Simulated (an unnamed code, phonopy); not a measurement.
# TiO2 (Anatase): zero-point energy against volume, fitted and tested on a withheld row

System: TiO2 (Anatase), 2 Ti and 4 O in the cell, space group I4_1/amd. From the study “Grüneisen parameters and expansion of TiO2 (Anatase, I4_1/amd)”.

Method: DFT LDA, scalar-relativistic, plane waves, PAW; PAW set soft_1 (unnamed code). Settings shared by all rows: cutoff 420 eV.

Computed values, one withheld:

```tsv
volume (Å³/atom)	zero-point energy (meV/atom)
10.694	?
10.859	74.020
11.024	72.746
11.19	71.442
11.355	70.108
11.575	68.273
```

Choose a law, fit it, and give the withheld zero-point energy (volume = 10.694 Å³/atom).

**Law.** The zero-point energy is half the sum of ħω, so with a mean Grüneisen parameter its logarithm is a straight line in u = ln(V/11.19). In symbols, ln E_zp = c0 + c1 u, with zero-point energy in meV/atom.

**Fit.** Least squares on 5 rows: the means are 6.9860e-4 for u and 4.26674 for ln E_zp; the sums about the means are Sxx = 0.00248104 and Sxy = -0.0031383. So c1 = Sxy/Sxx = -1.26491 and c0 = 4.26674 − c1 × 6.9860e-4 = 4.26762.

```tsv
volume (Å³/atom)	u	ln E_zp	computed	fit	computed − fit
10.859	-0.030026	4.3043	74.020	74.1137	-0.0937
11.024	-0.014946	4.2870	72.746	72.7134	0.0326
11.19	0	4.2689	71.442	71.3516	0.0904
11.355	0.014638	4.2500	70.108	70.0426	0.0654
11.575	0.033827	4.2235	68.273	68.3630	-0.0900
```

The slope gives a mean γ = −c1 = 1.26, weighted by frequency.

**Prediction.** At volume = 10.694 Å³/atom, u = -0.045338, the fit gives ln E_zp = 4.3250, so the law predicts 75.5631 meV/atom. The computed value is 75.273 meV/atom, 0.2901 below the prediction (0.4 % of it). The row lies beyond the fitted rows, so this is an extrapolation.

Wall times in the study that this comes from, which may hold more runs than are used here (unnamed code, LDA, TiO2, 6 atoms, cutoff 420 eV), all on 1 × NVIDIA GB200 with 18 threads of Arm Neoverse V2, shared host:

| run | k-mesh | q-mesh | runs | wall time |
| --- | --- | --- | --- | --- |
| SCF | 6×6×6 | – | 1 | 2.2 s |
| cell relaxation | 10×10×10 | – | 1 | 7.9 s |
| cell relaxation | 12×12×12 | – | 6 | 3.4 to 9.5 s each |
| DFPT phonons | 12×12×12 | 4×4×4 | 6 | 46 to 48 s each |

[Logs are printed without paths, hosts, clocks, repeated set-up lines and the standing remarks that a program may print on its own settings, such as how far it seeks lower states.]

[Hosts, paths, dates, database ids (printed as entryN), source tags and the programs' standing remarks are cut or masked in the printed files.]

[A step with changed settings may run another functional than the one named; its input shows which.]
